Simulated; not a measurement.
# Ta_Si in SiC (F-43m), charge −1, part 2 of 2

One charge state (−1) of a substitutional impurity in SiC (F-43m), run in a cell of 54 host atoms with 1 Si taken out and 1 Ta put in.

Plane-wave PAW DFT, r2SCAN; relaxation and single points of a defect supercell at fixed charge in a uniform background.

So far: The starting structure; Geometry, r2SCAN.

**3. Levels and charges at this geometry**

Level of this step: plane-wave PAW DFT, r2SCAN; single point of a charged defect supercell on the structure relaxed with r2SCAN; PAW set soft_1.

This run also reports how far each state near the gap is spread.

qm1.point/input.yaml reads:

```yaml
crystal:
  checkpoint: "../qm1.relax.run"
  host: checkpoint
total_charge: -1
basis:
  ecutwfc: 500
  xc_grid: 2
hamiltonian:
  xc: r2scan
  pseudopotentials: { kind: paw, paw: { folder: soft_1 } }
kpoints:
  mp_grid: { grid: [2, 2, 2], shift: [0.5, 0.5, 0.5] }
scf:
  occupations: { method: fixed }
  max_iter: 80
output:
  forces: true
  eigenvalues: true
  charged_corrections:
    epsilon: 7.06
    static_epsilon: 10.43
    defect_position: [0.333333, 0.666667, 0.666667]
  eigenstates: { localisation: true }
  populations: true
  band_densities: [{ bands: [v1, v1] }, { bands: [c1, c1] }]
  write_density: true
  write_potential: true
  volumetric_format: npy
  elf: true
checkpoint:
  read: "../qm1.relax.run"
  write: "../qm1.point.run"
  compress: false
  write_wavefunctions: false
  write_every: 100000
```

The run is started by

```bash
> dft run input.yaml --threads 4 --pin off --max-ram 7536MiB --backend cpu --events-out ev --progress --plain --runs-dir out
```

Numbers of over 12 decimals in the logs are rounded to 6 here.

What it wrote:

```text
[...]
Warning: at least one further symmetry operation maps every atom of the structure, as the run holds it, onto an atom to within 2.95e-5 (fractional), and is not used: no operation is sought that the atoms, as the run holds them, miss by more than 2.00e-5, [...]
crystal.checkpoint: the structure is that of <dir>, a `relax` run, at its step 7: its result, under r2scan at a charge of -1 e; 54 atoms read, 0 with a starting moment; crystal.structure_sha256 for this input is
[...]
Crystal: 54 atoms, lattice volume = 558.142 Å³
Basis set: ecut = 500 eV, 14163 PW (Γ), exchange–correlation on 144×144×144 points (8 copies of the dense FFT grid, shifted against one another)
Bands: 167, of which v1, the nominal top of the filled ones, is band 113 counted from 1 (112 counted from 0)
Symmetry: 1 space group operations
[...]
k-points: 4 of 8 (time reversal used)
[...]
SCF iter   1: F=—  HF=-33356.920762 eV  |F-HF|=—  |Δ(HF+E_count)|=         —  Δρ=1.46e-6  dr2=1.07e-8  dr2_τ=1.83e-9  ethr=1.49e-11  ⟨swp⟩=3.0  Hψ=1576  notcnv=0
[...]
SCF iter   2: F=-33356.920762 eV  HF=-33356.920762 eV  |F-HF|=1.30e-9  |Δ(HF+E_count)|=   2.32e-9  Δρ=9.11e-7  dr2=3.64e-9  dr2_τ=2.00e-10  ethr=4.71e-12  ⟨swp⟩=8.0  Hψ=3490  notcnv=0
SCF 1 converged in 2 iterations: F = -33356.920762 eV  dr2 = 3.64e-9
[...]
SCF converged after 2 iterations
Free energy (F): -33356.920762 eV
[...]
Internal energy: -33356.920762 eV  (E = F + TS)
E sigma→0 (E₀):  -33356.920762 eV
Fermi energy:    12.196596 eV
[...]
--- Forces (eV/Å), atoms counted from 1 ---
  atom   1  Si    -0.00090343     0.00055098     0.00077866
  atom   2  C     -0.00014445     0.00024811    -0.00023989
  [... 2 atoms left out ...]
  atom   5  Si    -0.00084948     0.00091911     0.00008966
  [... 7 atoms left out ...]
  atom  13  Si    -0.00209266     0.00101606     0.00166841
  [... 3 atoms left out ...]
  atom  17  Si    -0.00055634     0.00081016     0.00154906
  atom  18  C      0.00189370     0.00007856     0.00004095
  [... 2 atoms left out ...]
  atom  21  Si    -0.00002428     0.00105570    -0.00012097
  [... 8 atoms left out ...]
  atom  30  C      0.00176357    -0.00181858     0.00037035
  [... 3 atoms left out ...]
  atom  34  C      0.00022071    -0.00191035    -0.00022658
  atom  35  Ta    -0.00106456    -0.00000160    -0.00252981
  atom  36  C     -0.00024809    -0.00019778     0.00032302
  [... 14 atoms left out ...]
  atom  51  Si    -0.00021143     0.00017612     0.00187404
  [... 3 atoms left out ...]
  max |Σ_I F_I| component: 3.13e-3 eV/Å
--- Charged-cell corrections in eV (Makov–Payne, q = -1.000 e, ε = 7.060 of the electrons, 10.430 with the ions) ---
[...]
E_corr1          = +0.357746  (monopole, q²α_M/2εL)
  F Makov-Payne    = n/a  (the rows are of the electrons' constant alone; dft place-levels tells what screens the charge)
[...]
--- Band table (eV) ---
[...]
[... further k-points left out ...]
--- Löwdin populations: 54 sites ---
  site symbol       q [e]
     0     Si      2.9689
     1      C      4.9812
  [... 2 atoms left out ...]
     4     Si      2.9715
  [... 7 atoms left out ...]
    12     Si      2.9875
  [... 3 atoms left out ...]
    16     Si      2.9680
    17      C      4.9501
  [... 2 atoms left out ...]
    20     Si      2.9715
  [... 8 atoms left out ...]
    29      C      4.9585
  [... 3 atoms left out ...]
    33      C      4.9500
    34     Ta     11.8886
    35      C      4.9579
  [... 14 atoms left out ...]
    50     Si      2.9874
  [... 3 atoms left out ...]
  spilling = 0.010590 (of n_electrons = 226.000000)
--- Band densities, each state counted as filled ---
  window                                       electrons  max residual (eV)  cut levels
  bands: [v1, v1]                               2.000000             3.4e-9           0
  bands: [c1, c1]                               2.000000             1.1e-4           0
```

Run time: 26 s. Hardware: 4 threads of Arm Neoverse V1, shared host; peak memory 2.5 GiB.

From eigenstates.tsv, first k-point; energies on the run's zero. The participation number counts the atoms that a state is spread over, of 54; bands count from 0.

```
spin  band  energy (eV)  occupation  participation  largest share on  share
both   107        8.977        2.00           39.2               C36   0.06
both   108        9.039        2.00           40.3               C32   0.05
both   109        9.066        2.00           38.5               C24   0.06
both   110        9.511        2.00           36.3                C2   0.04
both   111        9.514        2.00           36.1               C44   0.04
both   112       12.197        2.00            9.6              Ta35   0.30
both   113       12.299        0.00            8.3              Ta35   0.32
both   114       12.381        0.00           33.4              Ta35   0.10
both   115       12.645        0.00           25.1              Ta35   0.15
both   116       12.675        0.00           28.5              Ta35   0.14
both   117       13.056        0.00           42.6              Ta35   0.08
```

Under r2SCAN at the first k-point of a 2×2×2 shifted mesh, the highest filled state is spread over 10 of 54 atoms, and the lowest empty one, 0.10 eV above it, is spread over 8 of 54 atoms.

Löwdin populations of the atoms near the centre, and their excess over far atoms of the same element, which can also hold differences between inequivalent host sites (the log counts sites from 0):

```
atom  distance from the centre (Å)  electrons  excess
Ta35                          0.07     11.889       -
 C18                          2.00      4.950  -0.034
 C34                          2.01      4.950  -0.034
 C36                          2.05      4.958  -0.026
 C30                          2.05      4.958  -0.026
Si13                          3.09      2.987   0.020
 Si5                          3.09      2.971   0.004
Si21                          3.09      2.971   0.004
```

Smooth density of the highest filled band in the ac plane at fractional y = 0.667, through the centre, with atoms of Si and Ta within 0.45 Å of it.

Ten steps, logarithmic in the rise over the least value, from '_' (0.001 Å⁻³) to '@' (0.069 Å⁻³), each cell a mean:
```
--::==++++++++++==..::========++++::__::------==++++
++--==++********++--::======++++++==..::--======++**
++==--++**####****==..--====++++++==::..--======++++
++==--==**######++==::::============::::--==========
==------++##%%##++==--::::--======------======--====
--::::::--**@@@@**##++--::::--====--::--====------==
::....----==%%@@%%@@%%++--::::::::::::::----::....::
....--==++++**%%##%%%%**====++==--......::::....__..
..::==++****##%%%%%%@@##********++--__::::::::::::::
::..==++****##%%%%%%@@@@%%##******==..::------------
--..::==++****####++##%%%%####****==::::------------
::::..--==++******++--++********++==::..--==--------
::::::::--==++++++==------==++**++==....------------
::::::::..::--====::..::::----==++--....::--::::--::
__....::::....::::....::--====----::__..::::::......
____::::::::::::....----==++++++==....::----::::::__
__..::----------::__::======++**++--..::------------
::..::----------::__::--====++++++==....::------==--
::..::--------::....::----========--....::::--------
::::::--------::::::--==========--::..------::------
--::::--==------::::--==========--::::--====--::----
::::::::::------::::------::::----::..--====--..::::
..________..........::--::::........__..::::..____..
....::--------::..__::----------::____..::::::----::
```
Columns run along a (9.2 Å), rows up along c (9.2 Å). Atoms in or near the plane, at fractional coordinates: Si at (0.00, 0.00), Si at (0.00, 0.33), Si at (0.00, 0.67), Si at (0.33, 0.00), Si at (0.33, 0.33), Ta at (0.34, 0.67), Si at (0.67, 0.00), Si at (0.67, 0.33), Si at (0.67, 0.67).

Smooth density of the lowest empty band in the ac plane at fractional y = 0.667, through the centre, with atoms of Si and Ta within 0.45 Å of it.

Ten steps, logarithmic in the rise over the least value, from '_' (0.00 Å⁻³) to '@' (0.13 Å⁻³), each cell a mean:
```
::::::::::--::::::--====::..__________..::..::::----
==--::----====----==++++==::..________....::::----==
====::::==++++++==--==++==--::..__________..::----==
==--::::==++****++------------::..____..____::--====
==--::::==**##%%##**--::::--====--....::::....--==++
++==::--++##%%@@@@%%**--::--++++==::__::----..::==++
++==----++##@@@@@@@@%%**==--==++==::__..----::__::==
::------==**%%@@%%%%@@%%**==--==--::____::::::..__..
..::----==**%%@@@@@@@@@@%%**==----....____......____
..__::--==++**%%@@@@@@@@%%**++==--......____________
..____::--==++**##%%%%####**++==--..__....__________
....____::--==++++++****++++====--..____..__________
........__::----------==----------..____....________
__..::..____..------::::::::::--::..__....__________
____......____..::--====--------::..__......________
______......__....--++++========--............______
__________________::==++++========::__............__
____________________::======------::..__............
________________....__..------::::::................
..____________..::::::..__..::::::......::..........
..........______..------..__....::......::::........
..............____..----::..__..::........::....__..
....__________..______......____..............______
........................______________..........::..
```
Columns run along a (9.2 Å), rows up along c (9.2 Å). Atoms in or near the plane, at fractional coordinates: Si at (0.00, 0.00), Si at (0.00, 0.33), Si at (0.00, 0.67), Si at (0.33, 0.00), Si at (0.33, 0.33), Ta at (0.34, 0.67), Si at (0.67, 0.00), Si at (0.67, 0.33), Si at (0.67, 0.67).

ELF in the ac plane at fractional y = 0.667, through the centre, with atoms of Si and Ta within 0.45 Å of it. It is the smooth field of the valence electrons, not physical close to the nuclei.

Ten even steps from '_' (0.08) to '@' (0.87), each cell a mean:
```
::..--========::..::..--========::::::::========--..
++++==--::....--==++**++--..__..--++**++==::__..::==
%%@@%%**--..__::**%%@@%%**::____--##@@@@%%==____..++
##%%@@%%**::__..==##@@%%%%**::__--**%%@@@@##==....++
%%%%%%%%##--..::::==%%%%##%%**----##%%%%%%%%##++::++
%%@@%%%%%%--==##**==++%%%%%%@@**::**@@@@##%%@@%%==--
==%%@@%%%%==++##****++++##%%@@##::--##@@@@%%@@@@++..
--==##%%##--==##::::##====**%%**::----**%%##%%%%++::
--::--====::..**##==%%**..::====::::::::==++==++--..
++**++--::..__::++####**..__..::--++**++==::....::--
%%@@@@##--____..::--==--....__..--##@@@@%%==..__..++
##@@@@%%**--..::==******++==::..--**%%@@@@##==....==
%%%%%%%%%%##==--**%%%%%%%%##**--==##%%%%%%%%##++::++
%%@@%%##@@@@##--==%%@@%%%%%%%%++--**@@@@##%%@@%%==--
==%%@@%%%%@@%%--::++@@@@%%%%@@**::--##@@@@%%@@@@++..
--==##%%##%%%%------++%%%%##%%##::----**%%##%%%%++::
--::--++======::::::::==++++++++::::::::========--..
++**++--..__..::==**++==::....::--++**++==::....::--
%%@@@@##--____::**@@@@%%++..____--##@@@@%%==..__..==
##@@@@%%**--..::++%%@@@@%%++::__--**%%@@@@##==....==
%%%%%%%%%%##==--**%%%%%%%%%%**----##%%%%%%%%%%++::++
%%@@%%##@@@@##--++@@@@%%%%@@@@**--**@@@@##%%@@%%==--
==@@@@%%%%@@%%--::**@@@@%%@@@@##::--##@@@@%%@@@@++..
--==##%%##%%%%------++%%%%##%%##::----**%%##%%%%++::
```
Columns run along a (9.2 Å), rows up along c (9.2 Å). Atoms in or near the plane, at fractional coordinates: Si at (0.00, 0.00), Si at (0.00, 0.33), Si at (0.00, 0.67), Si at (0.33, 0.00), Si at (0.33, 0.33), Ta at (0.34, 0.67), Si at (0.67, 0.00), Si at (0.67, 0.33), Si at (0.67, 0.67).

From the caveats of place-levels on the r2SCAN run of this state at a 2×2×2 shifted mesh, each cut to its opening words:

- charge −1: it parts from the run at its places by a charge that spreads by about 2.3 Å along one vector (1.3 Å or more is wide), by its potential at epsilon 7.06, taken [...]
- charge −1: a band-filling correction moves a carrier to the host's band edge, which changes its energy by -0.681 eV

**4. Summary of results**

```
charge                                                                 : −1
total moment                                                           : none, the run has no spin polarisation
energy gained in the first finished relaxation of this state as set up : 3.25 eV, from the randomly displaced start
largest displacement from the ideal sites                              : 0.17 Å
neighbours of Ta35                                                     : C 2.01, C 2.02, C 2.04, C 2.04, Si 3.06, Si 3.06, Si 3.07, Si 3.07, Si 3.09, Si 3.09, Si 3.11, Si 3.12 Å
move of Ta35 off its site                                              : 0.06 Å
highest filled state at the first k-point                              : spread over 10 of 54 atoms
lowest empty state at the first k-point                                : 0.10 eV above it, spread over 8 of 54 atoms
```

**Reading.** At charge −1 the cell relaxes by 3.25 eV from its start (a figure that depends in part on that start) in its first finished relaxation; after the last one (r2SCAN) atoms stand up to 0.17 Å from the ideal sites; at the first k-point the highest filled state is spread over 10 of 54 atoms and the lowest empty one lies 0.10 eV above it. place-levels (r2SCAN) holds charge −1 at 0 μB (lowest) and 2 μB (0.49 eV over the lowest), and puts (0/−1) at 1.74 eV (with band filling) (no change of the lowest state) above the valence top, with a gap of 1.71 eV. The energy fell by 3.246 eV from the randomly displaced start; against the sites as typed, C36 ends farthest off, by 0.17 Å, once the mean shift is taken out. Against a neutral run at the same places, place-levels reads the difference in charge as wide (2.34 Å where it is widest against the cell, wide from 1.31 Å); the carrier so read can be that of either run. Under r2SCAN at a 2×2×2 shifted mesh, the place-levels run that reads this state adds a band-filling term of -0.68 eV, which it does where it finds carriers beyond a band edge of the host. What this leaves open: r2SCAN makes the gap too small and tends to spread out bound carriers; spin–orbit coupling, which can matter with heavy atoms, is left out.

[Logs are printed without paths, hosts, clocks, repeated set-up lines and the standing remarks that a program may print on its own settings, such as how far it seeks lower states.]

[Hosts, paths, dates, database ids (printed as entryN), source tags and the programs' standing remarks are cut or masked in the printed files.]

[A defect's name tells the site on which it was built; relaxed atoms can leave that site.]

[For some hosts the program warned that the k-mesh of the response run may be too coarse for force constants and the static dielectric constant; such warnings are not shown here.]
